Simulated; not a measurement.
## Simulated XPS, UPS and emission spectra of HfO2

Aim: the valence spectrum of HfO2 from He I to hard X-rays, and which orbitals make each feature.

Method: DFT, PBE, plane-wave PAW, default files, scalar-relativistic, in the first sound run; inputs show where later runs differ.

## Step 1: Starting point

The structure is cubic, space group Fm-3m (No. 225). The conventional cell has a = 5.115 Å, b = 5.115 Å, c = 5.115 Å, α = 90.00°, β = 90.00°, γ = 90.00°. Nearest to Hf lie 8 O at 2.21 Å. Nearest to O lie 4 Hf at 2.21 Å. Farther neighbours and most contacts between anions are not listed.

## Step 2: The base run

The base run gives the projected DOS, from which the spectra are built. The DOS is taken on a denser mesh than the density.

input.yaml

```yaml
crystal:
  lattice:
    - [0.0, 2.5575, 2.5575]
    - [2.5575, 0.0, 2.5575]
    - [2.5575, 2.5575, 0.0]
  atoms:
    - { symbol: Hf, position: [0.0, 0.0, 0.0] }
    - { symbol: O, position: [0.75, 0.75, 0.75] }
    - { symbol: O, position: [0.25, 0.25, 0.25] }
kpoints:
  mp_grid: { grid: [10, 10, 10] }
  band_path:
    path:
      - [[0.0, 0.0, 0.0], [0.5, 0.0, 0.5], [0.625, 0.25, 0.625]]
      - [[0.375, 0.375, 0.75], [0.0, 0.0, 0.0], [0.5, 0.5, 0.5], [0.5, 0.25, 0.75], [0.5, 0.0, 0.5]]
    npoints: 15
scf:
  occupations: { method: fermi_dirac, width: 0.02 }
  n_extra_bands: 10
hamiltonian:
  xc: pbe
  pseudopotentials: { kind: paw }
output:
  forces: true
  stress: true
  dos:
    projected: true
    de: 0.05
    e_range: [-28, 12]
    nscf_kmesh: { grid: [16, 16, 16] }
  fatbands: true
```

Run with:

```bash
$ dft run input.yaml --threads 2 --pin off --max-ram 4096MiB --backend cpu --events-out ev --progress --plain --runs-dir out
```

Numbers of over 12 decimals in the logs are rounded to 6 here.

The program printed:

```text
scf.n_extra_bands = 10 over 19 filled bands (N_el = 38.0): the run solves 29 bands
Engine: dft, aarch64-unknown-linux-gnu
Pseudopotentials: kind: paw
Pseudopotential: Hf, paw, valence charge 26, recommended cutoff 420 eV (normal), Hf.paw
Pseudopotential: O, paw, valence charge 6, recommended cutoff 420 eV (normal), O.paw
Functional definition: PBE
  parameter kappa = 0.804
  parameter beta = 0.066725
  exchange = pbe_x(kappa = kappa, mu = beta*pi^2/3)
  correlation = pbe_c(beta = beta)
Crystal: 3 atoms, lattice volume = 33.456 Å³
Basis set: ecut = 420 eV, 645 PW (Γ), exchange–correlation on 50×50×50 points (8 copies of the dense FFT grid, shifted against one another)
Bands: 29, of which v1, the nominal top of the filled ones, is band 19 counted from 1 (18 counted from 0)
Symmetry: 48 space group operations
Space group: Fm-3m (ITA 225), of the structure as read, at distance tolerance 3.2e-5 Å
k-points: 47 of 1000
Non-local potential: Hf, projectors of the file, l = 0: 3, l = 1: 2, l = 2: 2, l = 3: 3
Non-local potential: O, projectors of the file, l = 0: 2, l = 1: 2, l = 2: 1
PAW form: soft (Blöchl's): semilocal exchange-correlation on the pseudo side does not see the compensation charge
PAW one-centre angular grid: Hf, 590 points (default); XC on 64 Gauss nodes
PAW one-centre angular grid: O, 110 points (default); XC on 64 Gauss nodes
Initial density: superposition of atomic densities (neutral atoms: chi_scale 0, normalization atom), corrected by the library's trained network
Initial wavefunctions: pseudopotential atomic-orbital guess
Functional: x = pbe(κ = 0.804, μ = 0.219515), c = pbe(β = 0.066725)
SCF iter   1: F=—  HF=-16861.406622 eV  |F-HF|=—  |Δ(HF+E_count)|=         —  Δρ=2.38e-3  dr2=1.36e-3  ethr=1.77e-3  ⟨swp⟩=5.0  Hψ=5304  notcnv=0  defer=3
preconditioner: auto → none  [insulator: Δε(μ)=3.739 eV  Ē_g=23.053 eV  σ=0.020 eV  W_gap=1.00  n_scr=14 (ndim 8)  ℏωp=38.5 eV  f_vac=0.066  D(μ)=0.00/eV (n_scr^D=0)  ε∞_Penn≈3.8]
SCF iter   2: F=—  HF=-16861.407394 eV  |F-HF|=—  |Δ(HF+E_count)|=   7.72e-4  Δρ=1.76e-3  dr2=7.46e-4  ethr=3.58e-6  ⟨swp⟩=2.0  Hψ=2791  notcnv=0  defer=140
SCF iter   3: F=—  HF=-16861.407303 eV  |F-HF|=—  |Δ(HF+E_count)|=   9.12e-5  Δρ=6.65e-4  dr2=5.50e-5  ethr=1.96e-6  ⟨swp⟩=2.2  Hψ=1799  notcnv=0  defer=140
SCF iter   4: F=—  HF=-16861.407580 eV  |F-HF|=—  |Δ(HF+E_count)|=   2.77e-4  Δρ=9.37e-5  dr2=2.26e-6  ethr=1.45e-7  ⟨swp⟩=2.0  Hψ=2302  notcnv=0  defer=140
SCF iter   5: F=—  HF=-16861.407580 eV  |F-HF|=—  |Δ(HF+E_count)|=   4.31e-8  Δρ=4.41e-5  dr2=3.97e-7  ethr=5.96e-9  ⟨swp⟩=2.0  Hψ=1753  notcnv=0  defer=140
SCF iter   6: F=-16861.407580 eV  HF=-16861.407580 eV  |F-HF|=6.81e-9  |Δ(HF+E_count)|=   4.31e-8  Δρ=1.85e-5  dr2=5.22e-8  ethr=2.63e-10  ⟨swp⟩=8.3  Hψ=5784  notcnv=0
SCF 1 converged in 6 iterations: F = -16861.407580 eV  dr2 = 5.22e-8
  greatest PAW one-centre occupation: 0.999 electrons in one spin orbital (limit 2), on the Hf atom at site 0 (counted from 0), in its partial waves of l = 3
NSCF: frozen V_eff on 92 k-points
NSCF: frozen V_eff on 145 k-points
SCF converged after 6 iterations
Free energy (F): -16861.407580 eV
Harris-Foulkes:  -16861.407580 eV  (|F-HF|=6.81e-9)
Internal energy: -16861.407580 eV  (E = F + TS)
E sigma→0 (E₀):  -16861.407580 eV
Fermi energy:    17.386346 eV
--- Per-component energies (eV) ---
  E_band       = 31.854711
  E_kinetic    = 769.823377
  E_local      = -5811.755898  (includes V_loc(G=0)·N_el)
  E_nonlocal   = -1147.586614
  E_hartree    = 2659.722094
  E_xc         = -447.324551
  E_vxc        = -454.250196  (∫ρ·V_xc dr)
  E_paw        = -7242.183784  (= ΣΔE_a)
  E_vpaw       = 1356.162839  (= ΣTr[D̂ρ^β])
  E_aug_tail   = 0.004955  (compensation charges beyond the density's cutoff)
  E_ewald      = -5642.107159
  E_smearing   = -0.000000  (= −TS)
  E_closure    = -0.000000  (closes the sum)
  Σ components = -16861.407580   (vs F -16861.407580, Δ=0.00e0)
--- Forces (eV/Å), atoms counted from 1 ---
  atom   1  Hf    -0.00000000     0.00000000     0.00000000
  atom   2  O      0.00000000    -0.00000000     0.00000000
  atom   3  O      0.00000000     0.00000000    -0.00000000
  max |Σ_I F_I| component: 1.73e-18 eV/Å
--- Stress (GPa, compression-positive) ---
       -2.460269      -0.000000      -0.000000
        0.000000      -2.460269       0.000000
       -0.000000       0.000000      -2.460269
  P = ⅓ Tr σ = -2.4603 GPa (-24.603 kbar)
--- Band table (eV; the first three rows and the last of 47) ---
  k-point 0: bands = [... 15 lower, 10.2960, 14.9189, 14.9189, 14.9189, 19.3479, 19.3479, 21.1023, 25.6340, ... 6 higher]
  k-point 1: bands = [... 15 lower, 10.5633, 14.6123, 14.7345, 14.7345, 19.5327, 19.5327, 21.5175, 25.1791, ... 6 higher]
  k-point 2: bands = [... 15 lower, 11.2442, 13.9255, 14.3348, 14.3348, 19.8903, 19.8903, 22.2704, 24.4647, ... 6 higher]
  k-point 46: bands = [... 15 lower, 12.7085, 13.2863, 14.1119, 15.3440, 20.0798, 20.6661, 22.2044, 22.6119, ... 6 higher]
```

It took 4.1 s on 2 threads of Arm Neoverse V2, shared host; peak memory 0.33 GiB.

This step gave:

| Property | Result |
| --- | --- |
| free energy | -16861.4076 eV |
| Fermi energy | 17.39 eV |
| symmetry operations | 48 |
| pressure | -2.460 GPa |
| gap on the k-mesh | 3.720 eV |
| zero of energy | valence-band maximum |
| share of occupied states in no projected shell | 0.003 of the occupied states in the window |
| gap on the path | 3.720 eV |
| least direct gap on the path | 3.720 eV |
| valence top on path | 0 eV |

Electronic bands along the path, in eV, zero at the valence-band maximum; v1 is the highest filled band, c1 the lowest empty one:

| point | v4 | v3 | v2 | v1 | c1 | c2 | c3 |
| --- | --- | --- | --- | --- | --- | --- | --- |
| Γ | -5.23 | -0.61 | -0.61 | -0.61 | 3.82 | 3.82 | 5.58 |
| 0.53 of the way | -4.25 | -2.73 | -0.74 | -0.74 | 4.36 | 4.60 | 8.23 |
| X | -3.41 | -1.53 | -1.53 | 0.00 | 3.72 | 5.38 | 6.40 |
| 0.47 of the way | -3.39 | -1.70 | -1.48 | -0.06 | 3.90 | 5.36 | 6.45 |
| U | -3.29 | -2.21 | -1.33 | -0.33 | 4.23 | 5.30 | 6.69 |
| jump to K | -3.29 | -2.21 | -1.33 | -0.33 | 4.23 | 5.30 | 6.69 |
| 0.47 of the way | -2.99 | -2.90 | -2.33 | -0.64 | 4.29 | 4.97 | 7.06 |
| Γ | -5.23 | -0.61 | -0.61 | -0.61 | 3.82 | 3.82 | 5.58 |
| 0.53 of the way | -3.74 | -2.09 | -1.45 | -1.45 | 4.54 | 4.54 | 6.84 |
| L | -3.06 | -2.67 | -1.81 | -1.81 | 4.52 | 4.52 | 6.75 |
| 0.53 of the way | -3.39 | -2.23 | -1.26 | -1.20 | 4.52 | 4.92 | 6.78 |
| W | -2.53 | -2.53 | -1.40 | -0.20 | 4.72 | 5.04 | 6.86 |
| 0.47 of the way | -3.13 | -1.88 | -1.46 | -0.11 | 4.18 | 5.29 | 6.52 |
| X | -3.41 | -1.53 | -1.53 | 0.00 | 3.72 | 5.38 | 6.40 |

Of the projections kept (Hf s, Hf d, Hf f, O s, O p, not projected), the largest for each band there; the rest of the weight can lie on other orbitals:

| point | v4 | v3 | v2 | v1 | c1 | c2 | c3 |
| --- | --- | --- | --- | --- | --- | --- | --- |
| Γ | O p 0.65 | O p 0.98 | O p 0.98 | O p 0.98 | Hf d 1.00 | Hf d 1.00 | Hf s 0.60 |
| X | O p 0.95 | O p 0.79 | O p 0.79 | O p 0.99 | Hf d 0.69 | Hf d 1.00 | Hf d 0.76 |
| U | O p 0.89 | O p 0.76 | O p 0.90 | O p 0.96 | Hf d 0.73 | Hf d 0.92 | Hf d 0.73 |
| K | O p 0.89 | O p 0.76 | O p 0.90 | O p 0.96 | Hf d 0.73 | Hf d 0.92 | Hf d 0.73 |
| Γ | O p 0.65 | O p 0.98 | O p 0.98 | O p 0.98 | Hf d 1.00 | Hf d 1.00 | Hf s 0.60 |
| L | O p 0.81 | O p 0.93 | O p 0.96 | O p 0.96 | Hf d 0.98 | Hf d 0.98 | Hf d 0.74 |

The electronic bands as a text plot (rows in eV, shown from -8.0 to 5.6 only):

```
    5.3 |         ++++++++++++++                        +++++++++
    4.7 |      +++              +++         +++++++++++++++++
    4.2 | +++++++++    +++++++++++++++  ++++                 ++
    3.6 |++        ++++               ++                       ++
    3.0 |
    2.5 |
    1.9 |
    1.3 |
    0.8 |
    0.2 |            ***                                      ***
   -0.4 |*****     **   ***     ********                ******
   -0.9 |**   *****        *****    *** ****          **
   -1.5 |  *     * ***********    **      ******   **************
   -2.1 |   *   *       **    * ***         **  ********   ***
   -2.6 |    * *          ** ****             ******    *****
   -3.2 |     *     ********** **             * ****  ***    ****
   -3.8 |     *   **   ***  **** *          **      **       ***
   -4.3 |   ** ***        **    ****      ** **********     *
   -4.9 | ***** *           **********  *****        *******
   -5.5 |**      **       **         ****                 ***
   -6.0 |          **  ***                                   ***
   -6.6 |            **                                         *
   -7.2 |
   -7.7 |
         Γ           X  U|K            Γ         L        W     X
```

The DOS has structure finer than the step of the table below, so its rows give means over 2 eV, whole bins alone (the curve runs from -20.1 to 13.8 eV). Peaks (eV: height): total -11.1: 104; Hf 4f -11.1: 103; O 2p -4.8: 2.73, -4.2: 2.88, -1.3: 4.62, -0.9: 2.86; Hf 5d 4.4: 6.32, 5.0: 3.07, 6.8: 3.19, 8.1: 1.94; Hf 6s -17.4: 0.195, 6.9: 0.237, 9.6: 0.274, 13.0: 0.514.

* holds the states left over by the projection beside any projected weight of its own. DOS against E, zero at the valence-band maximum; means over each step; values in states/eV/cell:

| E (eV) | total | Hf 4f | O 2p | Hf 5d | Hf 6s | Hf 6p* | O 2s |
| --- | --- | --- | --- | --- | --- | --- | --- |
| -18 | 0.698 | 0.00117 | 0.00443 | 0.0670 | 0.0966 | 0.0150 | 0.513 |
| -16 | 1.30 | 0.00950 | 0.00474 | 0.154 | 0.00981 | 0.0269 | 1.10 |
| -14 | 0 | 0 | 0 | 0 | 0 | 0 | 0 |
| -12 | 4.68 | 4.66 | 0.0118 | 0.00131 | 5.9e-4 | 2.5e-4 | 0.00228 |
| -10 | 2.32 | 2.31 | 0.00602 | 0.00150 | 2.4e-4 | 2.4e-4 | 0.00520 |
| -8 | 0 | 0 | 0 | 0 | 0 | 0 | 0 |
| -6 | 0.414 | 8.0e-4 | 0.283 | 0.0969 | 0.0269 | 0.00378 | 0.00325 |
| -4 | 2.56 | 0.00671 | 1.94 | 0.481 | 0.0653 | 0.0340 | 0.0270 |
| -2 | 2.30 | 0.00741 | 2.00 | 0.207 | 0.0221 | 0.0380 | 0.0269 |
| 0 | 0.730 | 0.00312 | 0.683 | 0.0280 | 0.00106 | 0.00946 | 0.00490 |
| 2 | 0 | 0 | 0 | 0 | 0 | 0 | 0 |
| 4 | 1.62 | 2.2e-4 | 0.174 | 1.40 | 0.0259 | 0.0188 | 0.00822 |
| 6 | 1.07 | 0 | 0.0610 | 0.776 | 0.0531 | 0.0607 | 0.120 |
| 8 | 2.01 | 1.5e-4 | 0.399 | 1.31 | 0.0587 | 0.136 | 0.107 |
| 10 | 0.954 | 0 | 0.199 | 0.346 | 0.184 | 0.212 | 0.0133 |
| 12 | 0.869 | 0 | 0.0610 | 0.0247 | 0.248 | 0.512 | 0.0245 |

Sums over each group's atoms; a table of it gives point samples, which can step over narrow peaks. DOS of the group against E, zero at the valence-band maximum; values in states/eV:

| E (eV) | Hf1: Hf 4f | O2: O 2p | Hf1: Hf 5d | Hf1: Hf 6s | O2: O 2s |
| --- | --- | --- | --- | --- | --- |
| -20 | 0 | 0 | 0 | 0 | 0 |
| -18 | 4.0e-4 | 0.00206 | 0.00621 | 0.113 | 0.272 |
| -16 | 0.00668 | 3.3e-4 | 0.00836 | 1.5e-5 | 0.221 |
| -14 | 0 | 0 | 0 | 0 | 0 |
| -12 | 0 | 0 | 0 | 0 | 0 |
| -10 | 0 | 0 | 0 | 0 | 0 |
| -8 | 0 | 0 | 0 | 0 | 0 |
| -6 | 4.1e-4 | 0.203 | 0.0766 | 0.0282 | 0.00177 |
| -4 | 0.00869 | 2.17 | 0.449 | 0.0908 | 0.0313 |
| -2 | 0.00810 | 1.87 | 0.203 | 0.0193 | 0.0264 |
| 0 | 5.3e-4 | 0.0811 | 4.3e-4 | 0 | 1.5e-4 |
| 2 | 0 | 0 | 0 | 0 | 0 |
| 4 | 0 | 0.0883 | 0.555 | 0.0402 | 0.00117 |
| 6 | 0 | 0.00194 | 2.0e-4 | 0.0239 | 0.0135 |
| 8 | 1.7e-4 | 0.388 | 1.30 | 0.0240 | 0.0699 |
| 10 | 0 | 0.154 | 0.216 | 0.242 | 0.0126 |
| 12 | 0 | 0.0408 | 0.0157 | 0.159 | 0.0231 |

This run's widths, added to any smearing of the DOS itself: Gaussian 0.2 eV, Lorentzian 0.1 eV plus 0.03 an eV of depth. The intensity by binding energy, zero at the valence-band maximum; values in % of the maximum within 13 eV:

| binding energy (eV) | 60 eV | 1486.7 eV | 5950 eV |
| --- | --- | --- | --- |
| -1.0 | 0.931 | 0.0423 | 0.0567 |
| -0.5 | 1.55 | 0.0483 | 0.0682 |
| 0.0 | 6.96 | 0.0713 | 0.109 |
| 0.5 | 33.2 | 0.177 | 0.354 |
| 1.0 | 73.4 | 0.362 | 0.998 |
| 1.5 | 79.2 | 0.457 | 1.46 |
| 2.0 | 57.3 | 0.381 | 1.17 |
| 2.5 | 42.6 | 0.337 | 1.04 |
| 3.0 | 34.8 | 0.317 | 0.999 |
| 3.5 | 55.8 | 0.492 | 1.74 |
| 4.0 | 62.3 | 0.610 | 2.30 |
| 4.5 | 62.0 | 0.725 | 2.90 |
| 5.0 | 45.4 | 0.619 | 2.39 |
| 5.5 | 16.9 | 0.346 | 1.01 |
| 6.0 | 8.26 | 0.297 | 0.645 |
| 6.5 | 2.61 | 0.285 | 0.380 |
| 7.0 | 1.47 | 0.340 | 0.385 |
| 7.5 | 1.20 | 0.437 | 0.468 |
| 8.0 | 1.16 | 0.588 | 0.613 |
| 8.5 | 1.29 | 0.840 | 0.862 |
| 9.0 | 1.67 | 1.30 | 1.32 |
| 9.5 | 2.59 | 2.29 | 2.31 |
| 10.0 | 5.27 | 5.03 | 5.05 |
| 10.5 | 18.4 | 18.3 | 18.3 |
| 11.0 | 94.9 | 96.1 | 96.1 |
| 11.5 | 21.1 | 21.1 | 21.2 |
| 12.0 | 5.67 | 5.45 | 5.48 |
| 12.5 | 2.72 | 2.42 | 2.46 |
| 13.0 | 1.74 | 1.37 | 1.42 |
| 13.5 | 1.35 | 0.885 | 0.951 |
| 14.0 | 1.24 | 0.630 | 0.721 |
| 14.5 | 1.37 | 0.488 | 0.622 |
| 15.0 | 1.84 | 0.419 | 0.640 |
| 15.5 | 3.26 | 0.438 | 0.881 |
| 16.0 | 8.86 | 0.726 | 2.00 |
| 16.5 | 25.4 | 1.65 | 5.41 |
| 17.0 | 25.4 | 1.60 | 5.54 |
| 17.5 | 13.7 | 0.902 | 3.13 |
| 18.0 | 6.26 | 0.462 | 1.52 |
| 18.5 | 2.88 | 0.255 | 0.740 |
| 19.0 | 1.41 | 0.158 | 0.377 |
| 19.5 | 0.872 | 0.118 | 0.245 |
| 20.0 | 0.613 | 0.0959 | 0.181 |

Maxima picked by a test of local sharpness, so broad peaks and shoulders can be missing; peaks within 0.45 eV of a curve's cut are left out. Valence peaks, by row:

| photon energy (eV) | binding energy (eV) | height (% of the maximum within 13 eV) | main shell | its share (%) |
| --- | --- | --- | --- | --- |
| 60 | 16.74 | 30.08 | O 2s | 87.4 |
| 60 | 11.04 | 98.72 | Hf 4f | 98.04 |
| 60 | 4.685 | 65.16 | O 2p | 88.01 |
| 60 | 4.185 | 68.9 | O 2p | 90.66 |
| 60 | 3.535 | 56.51 | O 2p | 92.76 |
| 60 | 1.335 | 100 | O 2p | 96.02 |
| 60 | 0.8852 | 73.75 | O 2p | 97.32 |
| 1487 | 11.04 | 100 | Hf 4f | 99.97 |
| 5950 | 16.74 | 6.434 | O 2s | 75.11 |
| 5950 | 11.04 | 100 | Hf 4f | 99.89 |

Shapes are the site's partial DOS without matrix elements, which overweights lines from ligand s bands. The intensity by emission energy less the core level's binding energy, zero at the valence-band maximum; read off at these points; values in % of the unpolarised maximum:

| emission energy less the core level's binding energy (eV) | Hf L-beta5 | O K |
| --- | --- | --- |
| -20.00 | 15.8 | 0.0538 |
| -19.50 | 18.6 | 0.0608 |
| -19.00 | 21.9 | 0.0725 |
| -18.50 | 25.7 | 0.0994 |
| -18.00 | 29.4 | 0.167 |
| -17.50 | 32.6 | 0.290 |
| -17.00 | 34.3 | 0.369 |
| -16.76 | 34.5 | 0.381 |
| -16.50 | 34.2 | 0.342 |
| -16.00 | 32.4 | 0.180 |
| -15.50 | 29.5 | 0.125 |
| -15.00 | 26.4 | 0.116 |
| -14.50 | 23.5 | 0.120 |
| -14.00 | 21.3 | 0.129 |
| -13.50 | 19.6 | 0.143 |
| -13.00 | 18.5 | 0.164 |
| -12.50 | 17.9 | 0.198 |
| -12.00 | 17.8 | 0.270 |
| -11.50 | 18.2 | 0.569 |
| -11.00 | 18.9 | 1.49 |
| -10.50 | 20.2 | 0.589 |
| -10.00 | 21.9 | 0.393 |
| -9.50 | 24.3 | 0.401 |
| -9.00 | 27.4 | 0.461 |
| -8.50 | 31.5 | 0.561 |
| -8.00 | 36.7 | 0.717 |
| -7.50 | 43.4 | 0.973 |
| -7.00 | 51.8 | 1.46 |
| -6.50 | 61.7 | 2.99 |
| -6.00 | 72.7 | 8.74 |
| -5.50 | 83.6 | 18.4 |
| -5.00 | 92.8 | 46.1 |
| -4.50 | 98.5 | 64.5 |
| -4.16 | 99.9 | 69.3 |
| -4.06 | 100.0 | 67.5 |
| -4.00 | 99.9 | 65.4 |
| -3.50 | 97.6 | 58.7 |
| -3.00 | 92.7 | 40.3 |
| -2.50 | 86.3 | 47.4 |
| -2.00 | 79.1 | 63.7 |
| -1.50 | 71.3 | 87.6 |
| -1.36 | 68.9 | 99.0 |
| -1.00 | 62.8 | 83.3 |
| -0.50 | 54.1 | 41.1 |
| 0.00 | 45.8 | 10.1 |
| 0.50 | 38.4 | 2.41 |
| 1.00 | 32.1 | 1.37 |

Sums over each group's atoms; left-over states aren't shared out by site. Site centres, by row:

| group | element | shell | occupied states | centre of occupied part (eV) | centre up to the window's top (eV) |
| --- | --- | --- | --- | --- | --- |
| Hf1 | Hf | 6s | 0.4451 | -10.49 | 6.108 |
| Hf1 | Hf | 5d | 2.073 | -6.499 | 3.778 |
| Hf1 | Hf | 4f | 14 | -11.01 | -11.01 |
| O2 | O | 2s | 3.355 | -16.35 | -12.88 |
| O2 | O | 2p | 9.867 | -2.804 | -1.053 |

Broadened DOS, unweighted empty DOS against E, zero at the valence-band maximum; read off at these points:

| E (eV) | broadened DOS, unweighted empty DOS (states/eV/cell) |
| --- | --- |
| 3.00 | 5.1e-5 |
| 3.50 | 0.0394 |
| 4.00 | 1.15 |
| 4.44 | 3.96 |
| 4.50 | 3.93 |
| 5.00 | 2.48 |
| 5.50 | 0.442 |
| 6.00 | 0.0557 |
| 6.50 | 1.04 |
| 6.94 | 2.82 |
| 7.00 | 2.71 |
| 7.50 | 1.71 |
| 8.00 | 1.99 |
| 8.34 | 2.33 |
| 8.50 | 2.26 |
| 9.00 | 1.83 |
| 9.50 | 1.29 |
| 10.00 | 0.873 |
| 10.50 | 0.604 |
| 11.00 | 0.512 |
| 11.50 | 0.443 |
| 12.00 | 0.722 |
| 12.50 | 1.30 |
| 12.84 | 1.48 |
| 13.00 | 1.42 |

The spectra weight each projected shell by its atomic cross section (Dirac–Hartree–Slater) and angular factor, for unpolarised light with the analyser at 54.7° from the beam. Broadening, on top of any smearing of the DOS itself: a Gaussian of 0.2 eV and a Lorentzian of 0.1 eV plus 0.03 times the binding energy (full widths), Fermi edge at 300 K. Curves are cut 10 eV under the photon energy, above any shell that the free atom's threshold puts out of reach, or at the lower edge of the window: 20.1 eV at 60 eV, 20.1 eV at 1486.7 eV and 20.1 eV at 5950 eV. A star in tables and legends marks shells that hold the states left over by the projection (0.3 % of the filled ones), a stand-in for orbitals that the files don't project on. Dipole terms alone, which is rough above 3 keV; no background, satellites or final-state effects.

How the area divides among the shells (%):

| shell | 60 eV | 1486.7 eV | 5950 eV |
| --- | --- | --- | --- |
| Hf 5d | 5.3 | 1.9 | 8.9 |
| Hf 4f | 17.6 | 94.5 | 81.0 |
| O 2s | 10.3 | 2.9 | 8.4 |
| O 2p | 66.8 | 0.6 | 0.4 |

Cross sections used, in Mb an electron:

| shell | 60 eV | 1486.7 eV | 5950 eV |
| --- | --- | --- | --- |
| Hf 5d | 0.33 | 1.0e-3 | 3.1e-5 |
| Hf 4f | 0.17 | 0.0073 | 4.2e-5 |
| O 2s | 0.41 | 9.4e-4 | 1.8e-5 |
| O 2p | 0.89 | 6.3e-5 | 3.1e-7 |

At this level the gap is 3.72 eV on the path.

(Continued in part 2 of 3.)

[Logs are printed without paths, hosts, clocks, repeated set-up lines and the standing remarks that a program may print on its own settings, such as how far it seeks lower states.]

[Hosts, paths, dates, database ids (printed as entryN), source tags and the programs' standing remarks are cut or masked in the printed files.]

[Maps of the electrostatic potential energy from the program leave out the sawtooth potential of an applied field or a dipole correction, so their vacuum need not be flat; work functions include it.]

[Peak lists hold at most the 14 tallest peaks of each spectrum; further lines can be left out.]
